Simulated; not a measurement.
# Hf (P6_3/mmc, 2 atoms in the cell): stress along the axis against strain, fitted and tested on a withheld row

System: Hf (P6_3/mmc, 2 atoms in the cell), 2 Hf in the cell. From the study “Hf (P6_3/mmc, 2 atoms in the cell): modes against uniaxial strain along c”.

Method: DFT PBEsol, scalar-relativistic, plane waves, PAW; PAW set soft_1. Settings shared by all rows: cutoff 420 eV, 15×15×8 k-mesh. Spin-orbit coupling is left out, which can matter for the heavy elements here. The PAW files were made for PBE; the program adapts parts of them to the functional of the run, but their partial waves stay those of PBE, an approximation that was not tested in this session. Only the zone centre was solved, so an instability at another wavevector cannot show here.

Stress is positive in compression; energies are extrapolated to zero smearing, and E0 is that at rest; the edges not held and the atoms are relaxed in each cell; all runs use 15×15×8 k points and Methfessel-Paxton smearing of 0.2 eV.

Computed values, one withheld:

```tsv
strain (%)	stress along the axis (GPa)
-4	7.30
-3	?
-2	3.46
-1	1.67
0	0.00
1	-1.60
2	-3.14
3	-4.62
4	-6.02
```

**Question.** Fit the rows given and predict the stress along the axis at strain = -3 %.

**Law.** Hooke's law makes the stress proportional to the strain at first, and higher-order elasticity bends the line, so a cubic is fitted; stress is positive in compression. In symbols, σ = c0 + c1 x + c2 x² + c3 x³, x in %, with stress along the axis in GPa.

**Fit.** Least squares on 8 rows gives c0 = -0.0032399, c1 = -1.6435, c2 = 0.040071 and c3 = -0.0013756.

```tsv
strain (%)	computed	fit	computed − fit
-4	7.30	7.300	0.000
-2	3.46	3.455	0.005
-1	1.67	1.682	-0.012
0	0.00	-0.003	0.003
1	-1.60	-1.608	0.008
2	-3.14	-3.141	0.001
3	-4.62	-4.610	-0.010
4	-6.02	-6.024	0.004
```

The slope at zero strain gives a Young’s modulus of −100 c1 = 164 GPa along c.

**Prediction.** At strain = -3 % the law predicts 5.325 GPa. The computed value is 5.35 GPa, 0.025 above the prediction (0.5 % of it). The row lies between fitted rows, so this is an interpolation. The miss is 3.8 times the rms residual of the fit, 0.007.

Measured cost of this study's runs, whether or not they are used above (PBEsol, Hf, 2 atoms, k-mesh 15×15×8, cutoff 420 eV), all on 4 threads of Intel Xeon at 2.50GHz (Skylake/Cascade Lake), shared host:

| run | runs | wall time |
| --- | --- | --- |
| cell relaxation | 10 | 31 to 69 s each |
| DFPT phonons | 9 | 70 s to 1.7 min each |

[Logs are printed without paths, hosts, clocks, repeated set-up lines and the standing remarks that a program may print on its own settings, such as how far it seeks lower states.]

[Hosts, paths, dates, database ids (printed as entryN), source tags and the programs' standing remarks are cut or masked in the printed files.]
